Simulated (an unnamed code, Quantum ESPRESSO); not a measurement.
## SrCl2 (Fm-3m): what goes wrong in a phonon run

What do faulty inputs do to a phonon run on SrCl2 (Fm-3m)?

Main program and level: Quantum ESPRESSO 7.5; DFT PBE, scalar-relativistic, plane waves, GBRV ultrasoft pseudopotentials.

## (1) The structure

It takes space group Fm-3m (No. 225, cubic). Conventional cell: a = 7.039 Å, b = 7.039 Å, c = 7.039 Å, α = 90.00°, β = 90.00°, γ = 90.00°. Nearest to Sr lie 8 Cl at 3.05 Å. Cl has 4 Sr at 3.05 Å nearest. Farther neighbours and most contacts between anions are not listed.

## (2) Ground state

The response is built on this ground state, so it is converged far tighter than an energy would need. With a gap, occupations are fixed, which also allows the response to an electric field.

Contents of scf.in:

```
 &control
    calculation='scf',
    prefix='x',
    outdir='./tmp',
    pseudo_dir='./pseudo',
    tprnfor=.true.,
    tstress=.true.,
 /
 &system
    ibrav=2,
    celldm(1)=13.3022463,
    nat=3,
    ntyp=2,
    ecutwfc=40.0,
    ecutrho=240.0,
    occupations='fixed',
    nbnd=14,
 /
 &electrons
    conv_thr=1.0d-12,
    mixing_beta=0.7,
    electron_maxstep=100,
 /
ATOMIC_SPECIES
 Sr     87.6200  Sr.upf
 Cl     35.4500  Cl.upf
ATOMIC_POSITIONS crystal
 Sr     0.000000000   0.000000000   0.000000000
 Cl     0.750000000   0.750000000   0.750000000
 Cl     0.250000000   0.250000000   0.250000000
K_POINTS automatic
 6 6 6 0 0 0
```

Run with:

```console
$ OMP_NUM_THREADS=1 mpirun -n 4 pw.x -nk 4 -in scf.in > scf.out
```

Output:

```text
[banners, grids, parts of the stress and lines that vanish by symmetry left out]
Program PWSCF v.7.5
     bravais-lattice index     =            2
     lattice parameter (alat)  =      13.3022  a.u.
[...]
kinetic-energy cutoff     =      40.0000  Ry
     charge density cutoff     =     240.0000  Ry
     scf convergence threshold =      1.0E-12
[...]
Exchange-correlation=  SLA  PW   PBX  PBC
                           (   1   4   3   4   0   0   0)
[...]
48 Sym. Ops., with inversion, found
[...]
number of k points=    16
[...]
End of self-consistent calculation
[...]
highest occupied, lowest unoccupied level (ev):     2.9084    8.1482
!    total energy              =    -137.28007327 Ry
[...]
convergence has been achieved in  12 iterations
[...]
atom    1 type  1   force =     0.00000000    0.00000000    0.00000000
     atom    2 type  2   force =     0.00000000    0.00000000   -0.00000000
     atom    3 type  2   force =    -0.00000000   -0.00000000    0.00000000
     Total force =     0.000000     Total SCF correction =     0.000000
[...]
total   stress  (Ry/bohr**3)                   (kbar)     P=        0.04
[...]
XML data file, charge density, pseudopotentials, collected wavefunctions

   JOB DONE.
```

Elapsed: 7.3 s, on 4 MPI ranks of Arm Neoverse V1, shared host.

Read from the output:

- volume per atom: 29.07 Å³
- pressure: 0.004 GPa
- gap on the k-mesh: 5.240 eV

The cell stands at 0.004 GPa, close enough for phonons.

## (3) Zone-centre response

At q = 0 one unit cell holds all displacements; symmetry groups them into irreducible representations that are solved one by one. The response to a field gives ε∞ and the Born charges, which polar modes need.

Contents of ph.in:

```
phonons
 &inputph
    prefix='x',
    outdir='./tmp',
    fildyn='g.dyn',
    tr2_ph=1.0d-18,
    epsil=.true.,
 /
0.000000000 0.000000000 0.000000000
```

Run with:

```console
$ OMP_NUM_THREADS=1 mpirun -n 4 ph.x -nk 4 -in ph.in > ph.out
```

Output:

```text
[banners, grids, parts of the stress and lines that vanish by symmetry left out]
[banner, memory and clock lines left out]
Program PHONON v.7.5

     ./tmp/x.save/

     IMPORTANT: XC functional enforced from input :
     Exchange-correlation= PBE
                           (   1   4   3   4   0   0   0)
     Any further DFT definition will be discarded
     Please, verify this is what you really want

     G-vector sticks info

     Check: negative core charge=   -0.000003

     negative rho (up, down):  9.641E-02 0.000E+00
     Reading collected, re-writing distributed wavefunctions in ./tmp/

     Number and degeneracy of irreps per q-point
       N         xq(1)         xq(2)         xq(3)   N irreps
       1   0.000000000   0.000000000   0.000000000       3
        3   3   3

     Calculation of q =    0.0000000   0.0000000   0.0000000

     phonons

     bravais-lattice index     =            2
     lattice parameter (alat)  =      13.3022  a.u.
     unit-cell volume          =     588.4573 (a.u.)^3
     number of atoms/cell      =            3
     number of atomic types    =            2
     kinetic-energy cut-off    =      40.0000  Ry
     charge density cut-off    =     240.0000  Ry
     convergence threshold     =      1.0E-18
     beta                      =       0.7000
     number of iterations used =            4
     Exchange-correlation= PBE
                           (   1   4   3   4   0   0   0)

     celldm(1)=   13.30225  celldm(2)=    0.00000  celldm(3)=    0.00000
     celldm(4)=    0.00000  celldm(5)=    0.00000  celldm(6)=    0.00000

     crystal axes: (cart. coord. in units of alat)
               a(1) = ( -0.5000  0.0000  0.5000 )
               a(2) = (  0.0000  0.5000  0.5000 )
               a(3) = ( -0.5000  0.5000  0.0000 )

     reciprocal axes: (cart. coord. in units 2 pi/alat)
               b(1) = ( -1.0000 -1.0000  1.0000 )
               b(2) = (  1.0000  1.0000  1.0000 )
               b(3) = ( -1.0000  1.0000 -1.0000 )

     Atoms inside the unit cell:

     Cartesian axes

     site n.  atom      mass           positions (alat units)
        1  Sr     87.6200   tau(    1) = (    0.00000    0.00000    0.00000  )
        2  Cl     35.4500   tau(    2) = (   -0.75000    0.75000    0.75000  )
        3  Cl     35.4500   tau(    3) = (   -0.25000    0.25000    0.25000  )

     Computing dynamical matrix for
                    q = (   0.0000000   0.0000000   0.0000000 )

     49 Sym.Ops. (with q -> -q+G )

     G cutoff = 1075.7255  (  36853 G-vectors)     FFT grid: ( 48, 48, 48)
     G cutoff =  717.1504  (  20107 G-vectors)  smooth grid: ( 40, 40, 40)
     number of k points=    16
                       cart. coord. in units 2pi/alat
        k(    1) = (   0.0000000   0.0000000   0.0000000), wk =   0.0092593
        k(    2) = (  -0.1666667   0.1666667  -0.1666667), wk =   0.0740741
        k(    3) = (  -0.3333333   0.3333333  -0.3333333), wk =   0.0740741
        [... further k-points left out ...]

     PseudoPot. # 1 for Sr read from file:
     ./pseudo/Sr.upf
     Pseudo is Ultrasoft + core correction, Zval = 10.0
     Using radial grid of  883 points,  6 beta functions with:
                l(1) =   0
                l(2) =   0
                l(3) =   1
                l(4) =   1
                l(5) =   2
                l(6) =   2
     Q(r) pseudized with  6 coefficients,  rinner =    1.400   1.400   1.400
                                                       1.400   1.400

     PseudoPot. # 2 for Cl read from file:
     ./pseudo/Cl.upf
     Pseudo is Ultrasoft + core correction, Zval =  7.0
     Using radial grid of  909 points,  6 beta functions with:
                l(1) =   0
                l(2) =   0
                l(3) =   1
                l(4) =   1
                l(5) =   2
                l(6) =   2
     Q(r) pseudized with  8 coefficients,  rinner =    1.300   1.300   1.300
                                                       1.300   1.300

     Mode symmetry, O_h (m-3m)  point group:

     Electric field:
     Dielectric constant
     Born effective charges as d Force / d E

     Atomic displacements:
     There are    3 irreducible representations

     Representation     1      3 modes -  To be done

     Representation     2      3 modes -  To be done

     Representation     3      3 modes -  To be done

     Alpha used in Ewald sum =   2.3000

     negative rho (up, down):  9.641E-02 0.000E+00

     Electric Fields Calculation

      thresh= 1.000E-02 alpha_mix =  0.700 |ddv_scf|^2 =  4.363E-08

      thresh= 2.089E-05 alpha_mix =  0.700 |ddv_scf|^2 =  5.350E-09

      thresh= 7.315E-06 alpha_mix =  0.700 |ddv_scf|^2 =  2.406E-10

      thresh= 1.551E-06 alpha_mix =  0.700 |ddv_scf|^2 =  1.698E-11

      thresh= 4.121E-07 alpha_mix =  0.700 |ddv_scf|^2 =  1.277E-13

      thresh= 3.573E-08 alpha_mix =  0.700 |ddv_scf|^2 =  6.025E-16

      thresh= 2.455E-09 alpha_mix =  0.700 |ddv_scf|^2 =  5.092E-17

      thresh= 7.136E-10 alpha_mix =  0.700 |ddv_scf|^2 =  3.630E-19

     End of electric fields calculation

          Dielectric constant in cartesian axis

          (       2.880697984      -0.000000000       0.000000000 )
          (      -0.000000000       2.880697984       0.000000000 )
          (       0.000000000       0.000000000       2.880697984 )

          Effective charges (d Force / dE) in cartesian axis without acoustic sum rule applied (asr)

           atom    1  Sr    Mean Z*:        2.49648
      Ex  (        2.49648        0.00000        0.00000 )
      Ey  (        0.00000        2.49648       -0.00000 )
      Ez  (       -0.00000       -0.00000        2.49648 )
           atom    2  Cl    Mean Z*:       -1.24944
      Ex  (       -1.24944        0.00000        0.00000 )
      Ey  (        0.00000       -1.24944       -0.00000 )
      Ez  (        0.00000       -0.00000       -1.24944 )
           atom    3  Cl    Mean Z*:       -1.24944
      Ex  (       -1.24944        0.00000        0.00000 )
      Ey  (        0.00000       -1.24944       -0.00000 )
      Ez  (        0.00000        0.00000       -1.24944 )

          Effective charges Sum: Mean:       -0.00239
             -0.00239        0.00000        0.00000
              0.00000       -0.00239       -0.00000
              0.00000       -0.00000       -0.00239

          Effective charges (d Force / dE) in cartesian axis with asr applied:
           atom    1  Sr    Mean Z*:        2.49728
      E*x (        2.49728       -0.00000       -0.00000 )
      E*y (       -0.00000        2.49728       -0.00000 )
      E*z (       -0.00000       -0.00000        2.49728 )
           atom    2  Cl    Mean Z*:       -1.24864
      E*x (       -1.24864        0.00000        0.00000 )
      E*y (        0.00000       -1.24864       -0.00000 )
      E*z (       -0.00000       -0.00000       -1.24864 )
           atom    3  Cl    Mean Z*:       -1.24864
      E*x (       -1.24864        0.00000        0.00000 )
      E*y (        0.00000       -1.24864        0.00000 )
      E*z (        0.00000        0.00000       -1.24864 )

     Representation #   1 modes #   1   2   3

     Self-consistent Calculation

      thresh= 1.000E-02 alpha_mix =  0.700 |ddv_scf|^2 =  2.642E-07

      thresh= 5.140E-05 alpha_mix =  0.700 |ddv_scf|^2 =  6.182E-08

      thresh= 2.486E-05 alpha_mix =  0.700 |ddv_scf|^2 =  1.754E-10

      thresh= 1.324E-06 alpha_mix =  0.700 |ddv_scf|^2 =  1.916E-12

      thresh= 1.384E-07 alpha_mix =  0.700 |ddv_scf|^2 =  1.022E-14

      thresh= 1.011E-08 alpha_mix =  0.700 |ddv_scf|^2 =  2.420E-16

[...]
End of self-consistent calculation

     Convergence has been achieved

     Representation #   2 modes #   4   5   6

     Self-consistent Calculation

[...]
End of self-consistent calculation

     Convergence has been achieved

     Representation #   3 modes #   7   8   9

     Self-consistent Calculation

[...]
thresh= 1.568E-05 alpha_mix =  0.700 |ddv_scf|^2 =  3.808E-10

      thresh= 1.951E-06 alpha_mix =  0.700 |ddv_scf|^2 =  1.700E-11

      thresh= 4.123E-07 alpha_mix =  0.700 |ddv_scf|^2 =  3.610E-13

      thresh= 6.008E-08 alpha_mix =  0.700 |ddv_scf|^2 =  1.066E-15

      thresh= 3.265E-09 alpha_mix =  0.700 |ddv_scf|^2 =  6.146E-17

      thresh= 7.840E-10 alpha_mix =  0.700 |ddv_scf|^2 =  1.002E-18

      thresh= 1.001E-10 alpha_mix =  0.700 |ddv_scf|^2 =  1.877E-20

     End of self-consistent calculation

     Convergence has been achieved

     Number of q in the star =    1
     List of q in the star:
          1   0.000000000   0.000000000   0.000000000

          Dielectric constant in cartesian axis

          (       2.880697984      -0.000000000       0.000000000 )
          (      -0.000000000       2.880697984       0.000000000 )
          (       0.000000000       0.000000000       2.880697984 )

          Effective charges (d Force / dE) in cartesian axis without acoustic sum rule applied (asr)

           atom    1  Sr    Mean Z*:        2.49648
      Ex  (        2.49648        0.00000        0.00000 )
      Ey  (        0.00000        2.49648       -0.00000 )
      Ez  (       -0.00000       -0.00000        2.49648 )
           atom    2  Cl    Mean Z*:       -1.24944
      Ex  (       -1.24944        0.00000        0.00000 )
      Ey  (        0.00000       -1.24944       -0.00000 )
      Ez  (        0.00000       -0.00000       -1.24944 )
           atom    3  Cl    Mean Z*:       -1.24944
      Ex  (       -1.24944        0.00000        0.00000 )
      Ey  (        0.00000       -1.24944       -0.00000 )
      Ez  (        0.00000        0.00000       -1.24944 )

          Effective charges Sum: Mean:       -0.00239
             -0.00239        0.00000        0.00000
              0.00000       -0.00239       -0.00000
              0.00000       -0.00000       -0.00239

          Effective charges (d Force / dE) in cartesian axis with asr applied:
           atom    1  Sr    Mean Z*:        2.49728
      E*x (        2.49728       -0.00000       -0.00000 )
      E*y (       -0.00000        2.49728       -0.00000 )
      E*z (       -0.00000       -0.00000        2.49728 )
           atom    2  Cl    Mean Z*:       -1.24864
      E*x (       -1.24864        0.00000        0.00000 )
      E*y (        0.00000       -1.24864       -0.00000 )
      E*z (       -0.00000       -0.00000       -1.24864 )
           atom    3  Cl    Mean Z*:       -1.24864
      E*x (       -1.24864        0.00000        0.00000 )
      E*y (        0.00000       -1.24864        0.00000 )
      E*z (        0.00000        0.00000       -1.24864 )

     Diagonalizing the dynamical matrix

     q = (    0.000000000   0.000000000   0.000000000 )

 **************************************************************************
     freq (    1) =       0.068103 [THz] =       2.271675 [cm-1]
     freq (    2) =       0.068103 [THz] =       2.271675 [cm-1]
     freq (    3) =       0.068103 [THz] =       2.271675 [cm-1]
     freq (    4) =       3.771801 [THz] =     125.813731 [cm-1]
     freq (    5) =       3.771801 [THz] =     125.813731 [cm-1]
     freq (    6) =       3.771801 [THz] =     125.813731 [cm-1]
     freq (    7) =       5.126391 [THz] =     170.997990 [cm-1]
     freq (    8) =       5.126391 [THz] =     170.997990 [cm-1]
     freq (    9) =       5.126391 [THz] =     170.997990 [cm-1]
 **************************************************************************

     Mode symmetry, O_h (m-3m)  point group:

     freq (   1-   3) =          2.3  [cm-1]   --> T_1u G_15  G_4- I
     freq (   4-   6) =        125.8  [cm-1]   --> T_1u G_15  G_4- I
     freq (   7-   9) =        171.0  [cm-1]   --> T_2g G_25' G_5+ R
```

Wall time 2.7 min (4 MPI ranks); 11 min of CPU time.

Read from the output:

- miss of the charge sum rule: 0.002400 e
- largest acoustic frequency at the zone centre before the sum rule: 2.27 cm⁻¹
- highest optical zone-centre mode (no LO-TO term): 171 cm⁻¹
- lowest optical zone-centre mode: 125.8 cm⁻¹
- mean high-frequency dielectric constant: 2.881
- largest Born charge in size (third of the trace): 2.497 e

Optical modes; normalised displacements of the dynamical-matrix file. Modes at Γ, with each element's share of the kinetic energy:

| mode | frequency (cm⁻¹) | symmetry | Sr % | Cl % |
| --- | --- | --- | --- | --- |
| 1 | 125.8 | T1u | 45 | 55 |
| 2 | 125.8 | T1u | 45 | 55 |
| 3 | 125.8 | T1u | 45 | 55 |
| 4 | 171.0 | T2g | 0 | 100 |
| 5 | 171.0 | T2g | 0 | 100 |
| 6 | 171.0 | T2g | 0 | 100 |

Displacements in mode 3 (125.8 cm⁻¹), the largest set to 1:
```
Sr1  0.15  0.59 -0.81
Cl2 -0.19 -0.73  1.00
Cl3 -0.19 -0.73  1.00
```

Displacements in mode 6 (171.0 cm⁻¹), the largest set to 1:
```
Sr1  0.00  0.00  0.00
Cl2  0.35  1.00 -0.11
Cl3 -0.35 -1.00  0.11
```

Born charge (rows field, columns displacement), before the sum rule (e), principal values of the symmetric part by kind of site:

| atom | atoms with these values | low | middle | high | mean |
| --- | --- | --- | --- | --- | --- |
| Sr1 | 1 | 2.50 | 2.50 | 2.50 | 2.50 |
| Cl2 | 2 | -1.25 | -1.25 | -1.25 | -1.25 |

In full for Cl2:

```
-1.25  0.00  0.00
 0.00 -1.25  0.00
 0.00  0.00 -1.25
```

High-frequency dielectric tensor:

```
2.88 0.00 0.00
0.00 2.88 0.00
0.00 0.00 2.88
```

The acoustic modes at Γ come out as far as 2.3 cm⁻¹ from zero, where they should vanish, a small numerical error; the Born charges miss their sum rule by 0.0024 e, which is good.

## (4) Zone-centre response: no slash after the namelist

A fault is put into the input on purpose.

It starts from a fresh copy of the ground state of step 2.

Contents of ph.in:

```
phonons
 &inputph
    prefix='x',
    outdir='./tmp',
    fildyn='b.dyn',
    tr2_ph=1.0d-18,
    epsil=.true.,
 
0.000000000 0.000000000 0.000000000
```

Output:

```text
[banner, memory and clock lines left out]
Program PHONON v.7.5

 %%%%%%%%%%%%%%%%%%%%%%%%%%%%%%%%%%%%%%%%%%%%%%%%%%%%%%%%%%%%%%%%%%%%%%%%%%%%%%
     Error in routine  read_namelists (1):
      bad line in namelist &inputph: "0.000000000 0.000000000 0.000000000" (error could be in the previous line)
 %%%%%%%%%%%%%%%%%%%%%%%%%%%%%%%%%%%%%%%%%%%%%%%%%%%%%%%%%%%%%%%%%%%%%%%%%%%%%%

     stopping ...
[abort message of the MPI launcher left out]
[abort message of the MPI launcher left out]

```

The job ended after 0.49 s (4 MPI ranks).

The program refused the input: “Error in routine read_namelists (1): bad line in namelist &inputph: "0.000000000 0.000000000 0.000000000" (error could be in the previous line)”.

The fault: no slash after the namelist.

A Fortran namelist ends with a slash.

## (5) Self-consistent run for the response: a meta-GGA with ultrasoft or PAW files

A fault is put into the input on purpose.

Edit scf.in of step 2 so:

```diff
@@ -15,2 +15,3 @@
     ecutrho=240.0,
+    input_dft='tpss',
     occupations='fixed',
@@ -19,5 +20,5 @@
  &electrons
-    conv_thr=1.0d-12,
+    conv_thr=1.0d-10,
     mixing_beta=0.7,
-    electron_maxstep=100,
+    electron_maxstep=60,
  /
```

Run with:

```console
$ OMP_NUM_THREADS=1 mpirun -n 4 pw.x -nk 4 -in scf.in > scf.out
```

Output:

```text
[banner, memory and clock lines left out]
Program PWSCF v.7.5

     IMPORTANT: XC functional enforced from input :
     Exchange-correlation= TPSS
                           (   0   0   0   0   0   1   0)
     Any further DFT definition will be discarded
     Please, verify this is what you really want

 %%%%%%%%%%%%%%%%%%%%%%%%%%%%%%%%%%%%%%%%%%%%%%%%%%%%%%%%%%%%%%%%%%%%%%%%%%%%%%
     Error in routine setup (1):
     Meta-GGA not implemented with USPP/PAW
 %%%%%%%%%%%%%%%%%%%%%%%%%%%%%%%%%%%%%%%%%%%%%%%%%%%%%%%%%%%%%%%%%%%%%%%%%%%%%%

     stopping ...
[abort message of the MPI launcher left out]
[abort message of the MPI launcher left out]

```

Elapsed: 0.64 s, on 4 MPI ranks.

The program refused the input: “Error in routine setup (1)”.

The fault: a meta-GGA with ultrasoft or PAW files.

pw.x runs meta-GGAs with norm-conserving files alone.

## (6) Outcome

```yaml
no_slash_after_the_namelist_ph_x: refused: Error in routine read_namelists (1): bad line in namelist &inputph: "0.000000000 0.000000000 0.000000000" (error could be in the previous line)
a_meta_gga_with_ultrasoft_or_paw_files_pw_x: refused: Error in routine setup (1)
```

An error message ends the chain for no slash after the namelist and a meta-GGA with ultrasoft or PAW files.

[Host names and launcher messages were left out of these logs when they were recorded.]

[Logs are printed without paths, hosts, clocks, repeated set-up lines and the standing remarks that a program may print on its own settings, such as how far it seeks lower states.]

[Hosts, paths, dates, database ids (printed as entryN), source tags and the programs' standing remarks are cut or masked in the printed files.]
